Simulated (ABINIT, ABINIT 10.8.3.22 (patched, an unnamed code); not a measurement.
# RbCl (Pm-3m): changed settings of a GW run in ABINIT

What do changed inputs do to GW on RbCl (Pm-3m)?

Main program and level: ABINIT 10.8.3.22 (patched build); LDA and many-body steps on it, plane waves.

## Step 1: The starting structure

It takes space group Pm-3m (No. 221, cubic). Conventional cell: a = 3.936 Å, b = 3.936 Å, c = 3.936 Å, α = 90.00°, β = 90.00°, γ = 90.00°. Nearest to Rb lie 8 Cl at 3.41 Å. Cl has 8 Rb at 3.41 Å nearest. Farther neighbours and most contacts between anions are not listed.

The cell and positions are those that the Materials Project relaxed with its own functionals (PBE, PBE+U or r2SCAN), kept fixed. This is not the form that RbCl usually takes at ambient conditions.

## Step 2: Screening, 2×2×2 mesh, 48 bands, screening to 114.3 eV

This step: ABINIT 10.8.3.22 (patched build); RPA screening on LDA, plane waves, norm-conserving pseudopotentials.

The RPA dielectric matrix is built and inverted for each q.

run.abi

```
acell 3*1.0 Angstrom
rprim 
  3.935970510000 0.000000000000 0.000000000000
  0.000000000000 3.935970510000 0.000000000000
  0.000000000000 0.000000000000 3.935970510000
ntypat 2
znucl 37 17
natom 2
typat 1 2
xred 
  0.000000000000 0.000000000000 0.000000000000
  0.500000000000 0.500000000000 0.500000000000
pp_dirpath "pseudos"
pseudos "Rb.upf, Cl.upf"
ecut 24
ngkpt 2 2 2
nshiftk 1
shiftk 0 0 0
kptopt 1
chksymbreak 0
istwfk *1
occopt 1
irdwfk 1
optdriver 3
nband 48
ecuteps 4.2
inclvkb 2
awtr 1
symchi 1
indata_prefix "in"
outdata_prefix "out"
tmpdata_prefix "tmp"
```

Started as:

```bash
> abinit run.abi > log
```

The log of the run:

```text
.Version 10.8.3.22 of ABINIT. v10.8.2 released Aug 2026.

 Symmetries : space group Pm -3 m (#221); Bravais cP (primitive cubic)
[... echo of the input left out ...]
== DATASET  1 ==================================================================
-   mpi_nproc: 1, omp_nthreads: -1 (-1 if OMP is not activated)

--- !DatasetInfo
iteration_state: {dtset: 1, }
dimensions: {natom: 2, nkpt: 4, mband: 48, nsppol: 1, nspinor: 1, nspden: 1, mpw: 2360, }
cutoff_energies: {ecut:  24.0, pawecutdg:  -1.0, }
electrons: {nelect:   1.60000000E+01, charge:   0.00000000E+00, occopt:   1.00000000E+00, tsmear:   1.00000000E-02, }

 SCREENING: Calculation of the susceptibility and dielectric matrices

 Based on a program developped by R.W. Godby, V. Olevano, G. Onida, and L. Reining.
 Incorporated in ABINIT by V. Olevano, G.-M. Rignanese, and M. Torrent.
.Using double precision arithmetic ; gwpc =  8

[... cell and pseudopotentials left out ...]
--------------------------------------------------------------------------------

 ==== K-mesh for the wavefunctions ====
 Number of points in the irreducible wedge :     4
[... list of points left out ...]
 Together with 48 symmetry operations and time-reversal symmetry
 yields     8 points in the full Brillouin Zone.

 ==== Q-mesh for the screening function ====
 Number of points in the irreducible wedge :     4
[... list of points left out ...]
 Together with 48 symmetry operations and time-reversal symmetry
 yields     8 points in the full Brillouin Zone.

 setmesh: FFT mesh size selected  =    24x   24x   24
          total number of points  =        13824

 vcoul_init : cutoff-mode = AUXILIARY_FUNCTION
 q-points for optical limit:   1
     1)      0.000010    0.000020    0.000030

- screening: taking advantage of time-reversal symmetry
- Maximum band index for partially occupied states nbvw = 8
- Remaining bands to be divided among processors   nbcw = 40
- Number of bands treated by each node ~40

 Number of electrons calculated from density =   16.0000; Expected =   16.0000
 average of density, n =  0.038884
 r_s =    1.8311
 omega_plasma =   19.0213 [eV]

 calculating chi0 at frequencies [eV] :
  1    0.000000E+00    0.000000E+00
  2    0.000000E+00    1.902127E+01

--------------------------------------------------------------------------------
  q-point number  1        q = ( 0.000000, 0.000000, 0.000000) [r.l.u.]
--------------------------------------------------------------------------------
[... chi0 elements left out ...]
 For q-point:  0.000010 0.000020 0.000030
  dielectric constant =   3.0911
  dielectric constant without local fields =   3.5811

  Average fulfillment of the sum rule on Im[epsilon] for q-point    1 :     59.97  [%]
[... wings left out ...]
  q-point number  2        q = ( 0.500000, 0.000000, 0.000000) [r.l.u.]
--------------------------------------------------------------------------------
[... chi0 elements left out ...]
  Average fulfillment of the sum rule on Im[epsilon] for q-point    2 :     71.74  [%]

 [... 2 further q-points ...]
```

It took 6.9 s on 1 MPI rank of Arm Neoverse N1, shared host; peak memory 0.11 GiB.

Numbers from this step:

```
ε∞ with local fields, on this mesh, along the program's q direction : 3.091
the same without local fields                                       : 3.581
plasma frequency                                                    : 19.02 eV
plane waves in the screening matrix                                 : 171
```

Local fields lower ε∞ by 14 %. On a Γ-centred mesh this coarse the value itself is usually too large, while a short band sum pulls it down.

## Step 3: Base

The self-energy is evaluated for the states that the input lists, and the levels follow from it, in one-shot runs by the linearised quasiparticle equation.

This step: G0W0 on LDA, plane waves, norm-conserving pseudopotentials.

Edit run.abi of step 2 so:

```diff
@@ -23,8 +23,17 @@
 irdwfk 1
-optdriver 3
+optdriver 4
 nband 48
+gwcalctyp 0
+ecutsigx 24
+symsigma 1
+nkptgw 2
+kptgw 
+  0.5000000000 0.5000000000 0.0000000000
+  0.0000000000 0.0000000000 0.0000000000
+bdgw 
+  6 10
+  6 11
 ecuteps 4.2
-inclvkb 2
-awtr 1
-symchi 1
+irdscr 1
+ppmodel 1
 indata_prefix "in"
```

Started as:

```bash
> abinit run.abi > log
```

The log of the run:

```text
.Version 10.8.3.22 of ABINIT. v10.8.2 released Aug 2026.

 Symmetries : space group Pm -3 m (#221); Bravais cP (primitive cubic)
[... echo of the input left out ...]
== DATASET  1 ==================================================================
-   mpi_nproc: 1, omp_nthreads: -1 (-1 if OMP is not activated)

--- !DatasetInfo
iteration_state: {dtset: 1, }
dimensions: {natom: 2, nkpt: 4, mband: 48, nsppol: 1, nspinor: 1, nspden: 1, mpw: 2360, }
cutoff_energies: {ecut:  24.0, pawecutdg:  -1.0, }
electrons: {nelect:   1.60000000E+01, charge:   0.00000000E+00, occopt:   1.00000000E+00, tsmear:   1.00000000E-02, }

 SIGMA: Calculation of the GW corrections

 Based on a program developped by R.W. Godby, V. Olevano, G. Onida, and L. Reining.
 Incorporated in ABINIT by V. Olevano, G.-M. Rignanese, and M. Torrent.
.Using double precision arithmetic ; gwpc =  8

[... cell and pseudopotentials left out ...]
--------------------------------------------------------------------------------

 ==== K-mesh for the wavefunctions ====
 Number of points in the irreducible wedge :     4
[... list of points left out ...]
 Together with 48 symmetry operations and time-reversal symmetry
 yields     8 points in the full Brillouin Zone.

 ==== Q-mesh for screening function ====
 Number of points in the irreducible wedge :     4
[... list of points left out ...]
 Together with 48 symmetry operations and time-reversal symmetry
 yields     8 points in the full Brillouin Zone.

 vcoul_init : cutoff-mode = AUXILIARY_FUNCTION
 q-points for optical limit:   1
     1)      0.000010    0.000020    0.000030
 setmesh: FFT mesh size selected  =    36x   36x   36
          total number of points  =        46656

 Number of electrons calculated from density =   16.0000; Expected =   16.0000
 average of density, n =  0.038884
 r_s =    1.8311
 omega_plasma =   19.0213 [eV]

 === KS Band Gaps ===
  >>>> For spin  1
   Minimum direct gap =   4.6201 [eV], located at k-point      :   0.0000  0.0000  0.0000
   Fundamental gap    =   4.5235 [eV], Top of valence bands at :   0.5000  0.5000  0.0000
                                       Bottom of conduction at :   0.0000  0.0000  0.0000
 SIGMA fundamental parameters:
 PLASMON POLE MODEL  1
 number of plane-waves for SigmaX                 2325
 number of plane-waves for SigmaC and W            171
 number of plane-waves for wavefunctions          2325
 number of bands                                    48
 number of independent spin polarizations            1
 number of spinorial components                      1
 number of k-points in IBZ                           4
 number of q-points in IBZ                           4
 number of symmetry operations                      48
 number of k-points in BZ                            8
 number of q-points in BZ                            8
 number of frequencies for dSigma/dE                 9
 frequency step for dSigma/dE [eV]                0.25
 number of omega for Sigma on real axis              0
 max omega for Sigma on real axis  [eV]           0.00
 zcut for avoiding poles [eV]                     0.10

 EPSILON^-1 parameters (SCR file):
 dimension of the eps^-1 matrix on file            171
 dimension of the eps^-1 matrix used               171
 number of plane-waves for wavefunctions          2325
 number of bands                                    48
 number of q-points in IBZ                           4
 number of frequencies                               2
 number of real frequencies                          1
 number of imag frequencies                          1

 matrix elements of self-energy operator (all in [eV])

 Perturbative Calculation

--- !SelfEnergy_ee
iteration_state: {dtset: 1, }
kpoint     : [   0.500,    0.500,    0.000, ]
spin       : 1
KS_gap     :    5.838
QP_gap     :    8.731
Delta_QP_KS:    2.894
data: !SigmaeeData |
     Band     E0 <VxcDFT>   SigX SigC(E0)      Z dSigC/dE  Sig(E)    E-E0       E
        6  -1.325 -13.412 -17.767   2.680   0.802  -0.247 -14.754  -1.343  -2.668
        7  -1.325 -13.412 -17.767   2.680   0.802  -0.247 -14.754  -1.343  -2.668
        8  -0.461 -14.135 -18.527   2.754   0.801  -0.248 -15.448  -1.312  -1.773
        9   5.377  -8.187  -3.322  -3.022   0.858  -0.165  -6.605   1.581   6.958
       10   6.177  -8.822  -3.834  -2.992   0.857  -0.167  -7.112   1.710   7.888

--- !SelfEnergy_ee
iteration_state: {dtset: 1, }
kpoint     : [   0.000,    0.000,    0.000, ]
spin       : 1
KS_gap     :    4.620
QP_gap     :    7.369
Delta_QP_KS:    2.749
data: !SigmaeeData |
     Band     E0 <VxcDFT>   SigX SigC(E0)      Z dSigC/dE  Sig(E)    E-E0       E
        6  -0.557 -14.071 -18.435   2.730   0.802  -0.247 -15.381  -1.309  -1.867
        7  -0.557 -14.071 -18.435   2.730   0.802  -0.247 -15.381  -1.309  -1.867
        8  -0.557 -14.071 -18.435   2.730   0.802  -0.247 -15.381  -1.309  -1.867
        9   4.063  -8.425  -3.597  -3.147   0.856  -0.169  -6.986   1.439   5.502
       10   5.467  -8.181  -3.334  -2.949   0.859  -0.165  -6.552   1.630   7.097
       11   5.467  -8.181  -3.334  -2.949   0.859  -0.165  -6.552   1.630   7.097

== END DATASET(S) ==============================================================
================================================================================

 -outvars: echo values of variables after computation  --------
           etotal      0.0000000000E+00
            nband          48
             nkpt           4
          spgroup         221
 [... the other variables as echoed above ...]

 Calculation completed.
```

The job ended after 9.7 s (1 MPI rank; peak memory 0.12 GiB).

Numbers from this step:

```
G0W0 gap on the points computed              : 7.275 eV
starting gap on the mesh                     : 4.523 eV
k of the valence top                         : 0.5, 0.5, 0
k of the conduction bottom                   : 0, 0, 0
Z at the valence top                         : 0.801
Z at the conduction bottom                   : 0.856
least direct G0W0 gap on the computed points : 7.369 eV
```

The gap on the mesh goes from 4.52 eV to 7.27 eV, a correction of +2.75 eV.

## Step 4: Smaller part of the screening matrix

Edit run.abi of step 3 so:

```diff
@@ -35,3 +35,3 @@
   6 11
-ecuteps 4.2
+ecuteps 2.1
 irdscr 1
```

Started as:

```bash
> abinit run.abi > log
```

The log of the run:

```text
.Version 10.8.3.22 of ABINIT. v10.8.2 released Aug 2026.

 Symmetries : space group Pm -3 m (#221); Bravais cP (primitive cubic)
[... echo of the input left out ...]
== DATASET  1 ==================================================================
-   mpi_nproc: 1, omp_nthreads: -1 (-1 if OMP is not activated)

--- !DatasetInfo
iteration_state: {dtset: 1, }
dimensions: {natom: 2, nkpt: 4, mband: 48, nsppol: 1, nspinor: 1, nspden: 1, mpw: 2360, }
cutoff_energies: {ecut:  24.0, pawecutdg:  -1.0, }
electrons: {nelect:   1.60000000E+01, charge:   0.00000000E+00, occopt:   1.00000000E+00, tsmear:   1.00000000E-02, }

 SIGMA: Calculation of the GW corrections

 Based on a program developped by R.W. Godby, V. Olevano, G. Onida, and L. Reining.
 Incorporated in ABINIT by V. Olevano, G.-M. Rignanese, and M. Torrent.
.Using double precision arithmetic ; gwpc =  8

[... cell and pseudopotentials left out ...]
--------------------------------------------------------------------------------

 ==== K-mesh for the wavefunctions ====
 Number of points in the irreducible wedge :     4
[... list of points left out ...]
 Together with 48 symmetry operations and time-reversal symmetry
 yields     8 points in the full Brillouin Zone.

 ==== Q-mesh for screening function ====
 Number of points in the irreducible wedge :     4
[... list of points left out ...]
 Together with 48 symmetry operations and time-reversal symmetry
 yields     8 points in the full Brillouin Zone.

 vcoul_init : cutoff-mode = AUXILIARY_FUNCTION
 q-points for optical limit:   1
     1)      0.000010    0.000020    0.000030
 setmesh: FFT mesh size selected  =    36x   36x   36
          total number of points  =        46656

 Number of electrons calculated from density =   16.0000; Expected =   16.0000
[...]
number of omega for Sigma on real axis              0
 max omega for Sigma on real axis  [eV]           0.00
 zcut for avoiding poles [eV]                     0.10

 EPSILON^-1 parameters (SCR file):
 dimension of the eps^-1 matrix on file            171
 dimension of the eps^-1 matrix used                57
 number of plane-waves for wavefunctions          2325
 number of bands                                    48
 number of q-points in IBZ                           4
 number of frequencies                               2
 number of real frequencies                          1
 number of imag frequencies                          1

 matrix elements of self-energy operator (all in [eV])

 Perturbative Calculation

--- !SelfEnergy_ee
iteration_state: {dtset: 1, }
kpoint     : [   0.500,    0.500,    0.000, ]
spin       : 1
KS_gap     :    5.838
QP_gap     :    8.672
Delta_QP_KS:    2.835
data: !SigmaeeData |
     Band     E0 <VxcDFT>   SigX SigC(E0)      Z dSigC/dE  Sig(E)    E-E0       E
        6  -1.325 -13.412 -17.767   2.685   0.812  -0.232 -14.768  -1.356  -2.681
        7  -1.325 -13.412 -17.767   2.685   0.812  -0.232 -14.768  -1.356  -2.681
        8  -0.461 -14.135 -18.527   2.786   0.812  -0.231 -15.439  -1.304  -1.765
[...]
--- !SelfEnergy_ee
iteration_state: {dtset: 1, }
kpoint     : [   0.000,    0.000,    0.000, ]
spin       : 1
KS_gap     :    4.620
QP_gap     :    7.309
Delta_QP_KS:    2.689
data: !SigmaeeData |
     Band     E0 <VxcDFT>   SigX SigC(E0)      Z dSigC/dE  Sig(E)    E-E0       E
[...]
10   5.467  -8.181  -3.334  -3.022   0.859  -0.164  -6.614   1.568   7.035
       11   5.467  -8.181  -3.334  -3.022   0.859  -0.164  -6.614   1.568   7.035

== END DATASET(S) ==============================================================
================================================================================

 -outvars: echo values of variables after computation  --------
           etotal      0.0000000000E+00
            nband          48
             nkpt           4
          spgroup         221
 [... the other variables as echoed above ...]

 Calculation completed.
```

Run time: 4.7 s. Hardware: 1 MPI rank; peak memory 0.11 GiB.

This step gave:

* G0W0 gap on the points computed: 7.212 eV
* starting gap on the mesh: 4.523 eV
* k of the valence top: 0.5, 0.5, 0
* k of the conduction bottom: 0, 0, 0
* Z at the valence top: 0.812
* Z at the conduction bottom: 0.858
* least direct G0W0 gap on the computed points: 7.309 eV

## Step 5: Exchange cutoff of one hartree

Edit run.abi of step 4 so:

```diff
@@ -26,3 +26,3 @@
 gwcalctyp 0
-ecutsigx 24
+ecutsigx 1
 symsigma 1
@@ -35,3 +35,3 @@
   6 11
-ecuteps 2.1
+ecuteps 4.2
 irdscr 1
```

Started as:

```bash
> abinit run.abi > log
```

The log of the run:

```text
.Version 10.8.3.22 of ABINIT. v10.8.2 released Aug 2026.

 Symmetries : space group Pm -3 m (#221); Bravais cP (primitive cubic)
[... echo of the input left out ...]
== DATASET  1 ==================================================================
-   mpi_nproc: 1, omp_nthreads: -1 (-1 if OMP is not activated)

--- !DatasetInfo
iteration_state: {dtset: 1, }
dimensions: {natom: 2, nkpt: 4, mband: 48, nsppol: 1, nspinor: 1, nspden: 1, mpw: 2360, }
cutoff_energies: {ecut:  24.0, pawecutdg:  -1.0, }
electrons: {nelect:   1.60000000E+01, charge:   0.00000000E+00, occopt:   1.00000000E+00, tsmear:   1.00000000E-02, }

 SIGMA: Calculation of the GW corrections

 Based on a program developped by R.W. Godby, V. Olevano, G. Onida, and L. Reining.
 Incorporated in ABINIT by V. Olevano, G.-M. Rignanese, and M. Torrent.
.Using double precision arithmetic ; gwpc =  8

[... cell and pseudopotentials left out ...]
--------------------------------------------------------------------------------

 ==== K-mesh for the wavefunctions ====
 Number of points in the irreducible wedge :     4
[... list of points left out ...]
 Together with 48 symmetry operations and time-reversal symmetry
 yields     8 points in the full Brillouin Zone.

 ==== Q-mesh for screening function ====
 Number of points in the irreducible wedge :     4
[... list of points left out ...]
 Together with 48 symmetry operations and time-reversal symmetry
 yields     8 points in the full Brillouin Zone.

 vcoul_init : cutoff-mode = AUXILIARY_FUNCTION
 q-points for optical limit:   1
     1)      0.000010    0.000020    0.000030
 setmesh: FFT mesh size selected  =    20x   20x   20
          total number of points  =         8000

 Number of electrons calculated from density =   16.0000; Expected =   16.0000
[...]
number of omega for Sigma on real axis              0
 max omega for Sigma on real axis  [eV]           0.00
 zcut for avoiding poles [eV]                     0.10

 EPSILON^-1 parameters (SCR file):
 dimension of the eps^-1 matrix on file            171
 dimension of the eps^-1 matrix used                19
 number of plane-waves for wavefunctions          2325
 number of bands                                    48
 number of q-points in IBZ                           4
 number of frequencies                               2
 number of real frequencies                          1
 number of imag frequencies                          1

 matrix elements of self-energy operator (all in [eV])

 Perturbative Calculation

--- !SelfEnergy_ee
iteration_state: {dtset: 1, }
kpoint     : [   0.500,    0.500,    0.000, ]
spin       : 1
KS_gap     :    5.838
QP_gap     :    6.458
Delta_QP_KS:    0.621
data: !SigmaeeData |
     Band     E0 <VxcDFT>   SigX SigC(E0)      Z dSigC/dE  Sig(E)    E-E0       E
        6  -1.325 -13.412 -14.048   2.543   0.836  -0.197 -11.819   1.593   0.268
        7  -1.325 -13.412 -14.048   2.543   0.836  -0.197 -11.819   1.593   0.268
        8  -0.461 -14.135 -14.470   2.659   0.837  -0.195 -12.189   1.946   1.485
[...]
--- !SelfEnergy_ee
iteration_state: {dtset: 1, }
kpoint     : [   0.000,    0.000,    0.000, ]
spin       : 1
KS_gap     :    4.620
QP_gap     :    5.540
Delta_QP_KS:    0.919
data: !SigmaeeData |
     Band     E0 <VxcDFT>   SigX SigC(E0)      Z dSigC/dE  Sig(E)    E-E0       E
[...]
10   5.467  -8.181  -2.195  -3.052   0.862  -0.161  -5.653   2.529   7.995
       11   5.467  -8.181  -2.195  -3.052   0.862  -0.161  -5.653   2.529   7.995

== END DATASET(S) ==============================================================
================================================================================

 -outvars: echo values of variables after computation  --------
           etotal      0.0000000000E+00
            nband          48
             nkpt           4
          spgroup         221
 [... the other variables as echoed above ...]

 Calculation completed.
```

Run time: 3.4 s. Hardware: 1 MPI rank; peak memory 0.09 GiB.

The run ended normally, though the input holds a fault or crude settings.

The fault put into this input: exchange cutoff of one hartree. It printed a gap of 5.44 eV, an artefact of the input.

## Step 6: Side by side

Times are wall times on 1 MPI rank of Arm Neoverse N1, shared host, good to a factor of about two. A run's time includes the screening step that it read.

| run | mesh | bands | screening cutoff (eV) | DFT gap (eV) | gap on the mesh (eV) | direct (eV) | ε∞ used | time |
| --- | --- | --- | --- | --- | --- | --- | --- | --- |
| base | 2×2×2 | 48 | 114.3 | 4.523 | 7.275 | 7.369 | 3.09 | 17 s |
| smaller part of the screening matrix | 2×2×2 | 48 | 57.1 | 4.523 | 7.212 | 7.309 | 3.09 | 12 s |

## Step 7: Summary of results

```json
{
 "base": "7.275 eV",
 "smaller part of the screening matrix": "7.212 eV",
 "known limits": "not at the basis limit; no spin-orbit coupling; coarse k mesh"
}
```

In words: Smaller part of the screening matrix: −0.063 eV against base (keys changed: ecuteps). Bands and cutoff are finite, so the gap is not at the basis limit. The miss can reach some tenths of an eV and take either sign; the mesh is an error of its own. In the G0W0 runs levels were corrected at 2 k points alone, so a gap called «on the mesh» is the least over those, and an edge elsewhere would be missed. The 2×2×2 mesh is coarse for this cell, which bears on the long-range parts of exchange and screening. The many-body steps are scalar-relativistic: spin-orbit coupling is not in them.

[Paths, hosts, dates, memory and timing lines, banners, echoed tables and standing remarks are left out of the program output.]

[Logs are printed without paths, hosts, clocks, repeated set-up lines and the standing remarks that a program may print on its own settings, such as how far it seeks lower states.]

[Runs of the session that timed out or met a known fault of the program may be left out.]

[Hosts, paths, dates, database ids (printed as entryN), source tags and the programs' standing remarks are cut or masked in the printed files.]

[G0W0 gaps are taken among the corrected bands and points alone; a level outside them can change the order at an edge.]

[Where the unnamed code stands beside ABINIT at settings called matched, ABINIT's density can come from a denser mesh and the files from another edition; pairs whose starting gaps differed by over 0.03 eV were left out, so agreement reads better than it is.]
